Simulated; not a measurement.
# Collinear magnetic orders of AlFe3

Wanted: the moments of AlFe3 and the energy of each order that was tried.

Calculated with an electronic-structure code; LDA; plane-wave spin-polarised DFT, collinear, default PAW files, self-consistent single point.

Report form: the programs' logs are mostly left out.

## 1. The starting structure

It takes space group Fm-3m (No. 225, cubic). Conventional cell: a = 5.774 Å, b = 5.774 Å, c = 5.774 Å, α = 90.00°, β = 90.00°, γ = 90.00°. Nearest to Al lie 8 Fe at 2.50 Å. Fe has 8 Fe at 2.50 Å nearest. Nearest to Fe lie 4 Al at 2.50 Å and 4 Fe at 2.50 Å. Farther neighbours are not listed.

## 2. Run 1 (ferro +++)

The first start has every moment pointing the same way.

File input.yaml:

```yaml
crystal:
  lattice:
    - [0.0, 2.8871421494, 2.8871421494]
    - [2.8871421494, 0.0, 2.8871421494]
    - [2.8871421494, 2.8871421494, 0.0]
  atoms:
    - { symbol: Al, position: [0.0, 0.0, 0.0] }
    - { symbol: Fe, position: [0.5, 0.5, 0.5], spin: 2.8 }
    - { symbol: Fe, position: [0.25, 0.25, 0.25], spin: 2.8 }
    - { symbol: Fe, position: [0.75, 0.75, 0.75], spin: 2.8 }
magnetization:
  spin_polarized: true
kpoints:
  mp_grid: { grid: [14, 14, 14] }
hamiltonian:
  xc: lda
scf:
  occupations: { method: fermi_dirac, width: 0.1 }
  lower_state_search: "off"
checkpoint:
  write: ground.run
  compress: false
  write_wavefunctions: false
  write_every: 100000
```

Command:

```sh
$ dft run input.yaml --threads 2 --pin off --max-ram 5120MiB --backend cpu --events-out ev --progress --plain --runs-dir out
```

It took 13 s on 2 threads of Arm Neoverse V2, shared host; peak memory 0.48 GiB.

Site moment by atom:

```csv
atom,site moment (μB)
Al1,-0.06
Fe2,2.36
Fe3,1.81
Fe4,1.81
```

The run ends ferromagnetic, with moments up to 2.36 μB.

## 3. Order 2, typed as ferri +−−

Now an order with opposed moments, at the same cutoff and smearing.

input.yaml, the sections that differ from step 2:

```yaml
crystal:
  lattice:
    - [0.0, 2.8871421494, 2.8871421494]
    - [2.8871421494, 0.0, 2.8871421494]
    - [2.8871421494, 2.8871421494, 0.0]
  atoms:
    - { symbol: Al, position: [0.0, 0.0, 0.0] }
    - { symbol: Fe, position: [0.5, 0.5, 0.5], spin: 2.8 }
    - { symbol: Fe, position: [0.25, 0.25, 0.25], spin: -2.8 }
    - { symbol: Fe, position: [0.75, 0.75, 0.75], spin: -2.8 }
output:
  write_density: true
  write_potential: true
  elf: true
  volumetric_format: npy
# magnetization, kpoints, hamiltonian, scf, checkpoint: as in step 2
```

The job ended after 31 s (2 threads; peak memory 0.5 GiB).

Site moment by atom:

```
atom  site moment (μB)
 Al1             -0.06
 Fe2              2.36
 Fe3              1.81
 Fe4              1.81
```

The run ends ferromagnetic, with moments up to 2.36 μB; some typed moments turned over.

Spin density in the ac plane of the conventional cell at fractional y = 0.000, with atoms of Al and Fe within 0.2 Å of it.

Ten even steps from '0' (0.0 e/Å³) to '9' (4.8 e/Å³), each cell a mean:
```
0000001472000000
0000000110000000
0000000000000000
0000000000000000
0000000000000000
0000000000000000
3100000000000002
9300000000000017
7200000000000014
1000000000000001
0000000000000000
0000000000000000
0000000000000000
0000000000000000
0000000231000000
0000001793000000
```
Columns run along a (5.8 Å), rows up along c (5.8 Å), edges of the conventional cell, whose origin can differ from the input's. Atoms in or near the plane, at fractional coordinates: Al at (0.00, 0.00), Al at (0.50, 0.50), Fe at (0.50, 0.00), Fe at (0.00, 0.50).

Valence density in the ac plane of the conventional cell at fractional y = 0.000, with atoms of Al and Fe within 0.2 Å of it. It is the smooth field of the valence electrons, not physical close to the nuclei.

Ten steps, logarithmic in the rise over the least value, from '0' (0 e/Å³) to '9' (28 e/Å³), each cell a mean:
```
0001115897310100
0011112554111110
1111111111111111
0111111111111110
1111111111111111
3211111001111113
7521110000111147
9731010000011159
9731010000011158
5411111000111125
1111111111111111
1111111001111111
1111111111111111
0111111332111110
0011114775211100
0001115997310100
```
Columns run along a (5.8 Å), rows up along c (5.8 Å), edges of the conventional cell, whose origin can differ from the input's. Atoms in or near the plane, at fractional coordinates: Al at (0.00, 0.00), Al at (0.50, 0.50), Fe at (0.50, 0.00), Fe at (0.00, 0.50).

ELF in the ac plane of the conventional cell at fractional y = 0.000, with atoms of Al and Fe within 0.2 Å of it. It is the smooth field of the valence electrons, not physical close to the nuclei.

Values, 16 rows by 16 columns, each cell a mean:
```
0.06 0.10 0.42 0.50 0.34 0.18 0.34 0.65 0.72 0.49 0.20 0.24 0.44 0.50 0.24 0.06
0.19 0.35 0.51 0.48 0.38 0.25 0.23 0.34 0.37 0.26 0.20 0.33 0.44 0.51 0.44 0.24
0.49 0.52 0.49 0.42 0.38 0.34 0.25 0.18 0.17 0.20 0.31 0.37 0.40 0.46 0.51 0.50
0.44 0.44 0.42 0.37 0.36 0.38 0.38 0.34 0.33 0.37 0.39 0.37 0.36 0.40 0.44 0.44
0.22 0.28 0.35 0.37 0.37 0.42 0.48 0.50 0.50 0.50 0.45 0.39 0.37 0.37 0.33 0.24
0.22 0.20 0.25 0.35 0.42 0.49 0.51 0.42 0.38 0.47 0.51 0.45 0.39 0.31 0.20 0.20
0.55 0.38 0.20 0.28 0.44 0.52 0.35 0.10 0.07 0.20 0.47 0.50 0.37 0.20 0.26 0.49
0.81 0.55 0.22 0.22 0.44 0.49 0.19 0.06 0.09 0.07 0.38 0.50 0.33 0.17 0.37 0.72
0.72 0.49 0.20 0.24 0.44 0.50 0.24 0.06 0.06 0.10 0.42 0.50 0.34 0.18 0.34 0.65
0.37 0.26 0.20 0.33 0.44 0.51 0.44 0.24 0.19 0.35 0.51 0.48 0.38 0.25 0.23 0.34
0.17 0.20 0.31 0.37 0.40 0.46 0.51 0.50 0.49 0.52 0.49 0.42 0.38 0.34 0.25 0.18
0.33 0.37 0.39 0.37 0.36 0.40 0.44 0.44 0.44 0.44 0.42 0.37 0.36 0.38 0.38 0.34
0.50 0.50 0.45 0.39 0.37 0.37 0.33 0.24 0.22 0.28 0.35 0.37 0.37 0.42 0.48 0.50
0.38 0.47 0.51 0.45 0.39 0.31 0.20 0.20 0.22 0.20 0.25 0.35 0.42 0.49 0.51 0.42
0.07 0.20 0.47 0.50 0.37 0.20 0.26 0.49 0.55 0.38 0.20 0.28 0.44 0.52 0.35 0.10
0.09 0.07 0.38 0.50 0.33 0.17 0.37 0.72 0.81 0.55 0.22 0.22 0.44 0.49 0.19 0.06
```
Columns run along a (5.8 Å), rows up along c (5.8 Å), edges of the conventional cell, whose origin can differ from the input's. Atoms in or near the plane, at fractional coordinates: Al at (0.00, 0.00), Al at (0.50, 0.50), Fe at (0.50, 0.00), Fe at (0.00, 0.50).

## 4. Order 3, typed as antiferro q=(0,1/2,1/2) +−+−−+

Wavevectors q are in fractions of the reciprocal vectors of the first cell as typed.

The cell is doubled to 8 atoms to hold this order.

input.yaml, the sections that differ from step 3:

```yaml
crystal:
  lattice:
    - [0.0, 2.8871421494, 2.8871421494]
    - [5.7742842988, 0.0, 5.7742842988]
    - [5.7742842988, 2.8871421494, 2.8871421494]
  atoms:
    - { symbol: Al, position: [0.0, 0.0, 0.0] }
    - { symbol: Al, position: [0.0, 0.5, 0.0] }
    - { symbol: Fe, position: [0.5, 0.0, 0.5], spin: 2.8 }
    - { symbol: Fe, position: [0.5, 0.5, 0.5], spin: -2.8 }
    - { symbol: Fe, position: [0.25, 0.0, 0.25], spin: 2.8 }
    - { symbol: Fe, position: [0.25, 0.5, 0.25], spin: -2.8 }
    - { symbol: Fe, position: [0.75, 0.0, 0.75], spin: -2.8 }
    - { symbol: Fe, position: [0.75, 0.5, 0.75], spin: 2.8 }
kpoints:
  mp_grid: { grid: [14, 7, 14] }
# magnetization, hamiltonian, scf, checkpoint: as in step 3
# output: removed
```

Wall time 91 s (2 threads); peak memory 1.2 GiB; 3 min of CPU time.

Site moment by atom:

| atom | site moment (μB) |
| --- | --- |
| Al1 | 0.00 |
| Al2 | 0.00 |
| Fe3 | 2.30 |
| Fe4 | -2.30 |
| Fe5 | 1.27 |
| Fe6 | -1.27 |
| Fe7 | -1.27 |
| Fe8 | 1.27 |

The run ends antiferromagnetic, with moments up to 2.30 μB, 64.6 meV an atom above the first run in free energy.

## 5. Run 4 (antiferro q=(0,0,1/2) +−−+−+)

A self-consistent run from these starting moments shows which magnetic state they lead to.

The cell is doubled to 8 atoms to hold this order.

This run holds the same structure in another cell (b 8.166 → 4.083 Å, c 7.072 → 8.166 Å, α 30.0 → 60.0°, β 54.7 → 60.0°).

input.yaml, the sections that differ from step 4:

```yaml
crystal:
  lattice:
    - [0.0, 2.8871421494, 2.8871421494]
    - [2.8871421494, 0.0, 2.8871421494]
    - [5.7742842988, 5.7742842988, 0.0]
  atoms:
    - { symbol: Al, position: [0.0, 0.0, 0.0] }
    - { symbol: Al, position: [0.0, 0.0, 0.5] }
    - { symbol: Fe, position: [0.5, 0.5, 0.25], spin: 2.8 }
    - { symbol: Fe, position: [0.5, 0.5, 0.75], spin: -2.8 }
    - { symbol: Fe, position: [0.25, 0.25, 0.125], spin: -2.8 }
    - { symbol: Fe, position: [0.25, 0.25, 0.625], spin: 2.8 }
    - { symbol: Fe, position: [0.75, 0.75, 0.375], spin: -2.8 }
    - { symbol: Fe, position: [0.75, 0.75, 0.875], spin: 2.8 }
kpoints:
  mp_grid: { grid: [14, 14, 7] }
# magnetization, hamiltonian, scf, checkpoint: as in step 4
```

The job ended after 83 s (2 threads; peak memory 1.2 GiB).

The run ends antiferromagnetic, with moments up to 2.35 μB; some typed moments turned over, 34.5 meV an atom above the first run in free energy.

## 6. Start 5: antiferro q=(0,0,1/2) +−+−+−

The cell is doubled to 8 atoms to hold this order.

input.yaml, the sections that differ from step 5:

```yaml
crystal:
  lattice:
    - [0.0, 2.8871421494, 2.8871421494]
    - [2.8871421494, 0.0, 2.8871421494]
    - [5.7742842988, 5.7742842988, 0.0]
  atoms:
    - { symbol: Al, position: [0.0, 0.0, 0.0] }
    - { symbol: Al, position: [0.0, 0.0, 0.5] }
    - { symbol: Fe, position: [0.5, 0.5, 0.25], spin: 2.8 }
    - { symbol: Fe, position: [0.5, 0.5, 0.75], spin: -2.8 }
    - { symbol: Fe, position: [0.25, 0.25, 0.125], spin: 2.8 }
    - { symbol: Fe, position: [0.25, 0.25, 0.625], spin: -2.8 }
    - { symbol: Fe, position: [0.75, 0.75, 0.375], spin: 2.8 }
    - { symbol: Fe, position: [0.75, 0.75, 0.875], spin: -2.8 }
# magnetization, kpoints, hamiltonian, scf, checkpoint: as in step 5
```

Run time: 46 s. Hardware: 2 threads; peak memory 1.2 GiB; 91 s of CPU time.

The run ends antiferromagnetic, with moments up to 2.35 μB, 34.5 meV an atom above the first run in free energy.

## 7. The states side by side

Lowest of the starts tried; no proof of the ground state; «order kept» is no where a typed moment turned over or fell under 0.15 μB. Ranking, by row:

```
                   typed order        final state  order kept  energy over the lowest (meV an atom)  energy (meV a magnetic atom)  largest moment (μB)  net moment (μB a cell)  atoms
                     ferro +++      ferromagnetic         yes                                     0                             0                2.359                   5.823      4
                     ferri +--      ferromagnetic          no                                     0                             0                2.359                   5.823      4
  antiferro q=(0,0,1/2) +-+-+-  antiferromagnetic         yes                                  34.5                         45.99                2.348                       0      8
  antiferro q=(0,0,1/2) +--+-+  antiferromagnetic          no                                  34.5                         45.99                2.348                       0      8
antiferro q=(0,1/2,1/2) +-+--+  antiferromagnetic         yes                                 64.57                         86.09                2.305                       0      8
```

## 8. Check by the couplings

Couplings from a run on the lowest state (constrained moments), the nearest shells, then any above a tenth of the largest J:

```csv
pair,distance (Å),mean J (meV),range within the shell (meV)
Fe–Fe,2.50,21.9,0
Fe–Fe,2.89,7.79,0
Fe–Fe,4.08,-0.979,0.93
Fe–Fe,4.79,0.332,0
Fe–Fe,5.00,-3.40,1.3
Fe–Fe,5.77,-0.822,2.0
Fe–Fe,6.29,0.541,0
Fe–Fe,6.46,0.0348,0
```

With E = −Σ J e·e over ordered pairs, summed pair by pair out to 7.50 Å, the orders cost (meV a magnetic atom):

```
                   typed order  self-consistent  from the couplings
                     ferro +++              0.0                 0.0
  antiferro q=(0,0,1/2) +-+-+-             46.0                59.9
antiferro q=(0,1/2,1/2) +-+--+             86.1                92.9
```

## 9. Outcome

```
lowest state found                : ferromagnetic (typed ferro +++)
largest site moment in that state : 2.36 μB
net moment a cell in that state   : 5.82 μB
next state                        : antiferromagnetic, 46.0 meV a magnetic atom higher
```

Of the runs that finished, the ferromagnetic state from the start «ferro +++» lies lowest, with moments up to 2.36 μB, 46 meV a magnetic atom below the next, an antiferromagnetic state. 2 of 5 starts lost or turned typed moments, so their energies belong to the state reached, not the one typed. The couplings rank the orders as the self-consistent runs do; the largest miss is 13.9 meV, on an order at 46.0 meV.

Caveats: Only free energies at a smearing of 0.1 eV are compared; with states at the Fermi level the differences shift at zero width. Only 3 distinct collinear end states were compared; further patterns, canted and longer-period orders are not in the ranking. The cell is a computed entry of a database, at its computed volume; whether it is the phase that this substance takes at low temperature was not checked, so the results belong to this structure alone. The program's own search for lower states was off in the run that this rests on.

[Logs and program files are shortened in this print: banners, set-up blocks, solver, clock and traceback lines can be left out without a mark of their own.]

[Logs are printed without paths, hosts, clocks, repeated set-up lines and the standing remarks that a program may print on its own settings, such as how far it seeks lower states.]

[Hosts, paths, dates, database ids (printed as entryN), source tags and the programs' standing remarks are cut or masked in the printed files.]

[Where a cell is said to come from a database of computed structures, the database is the Materials Project.]
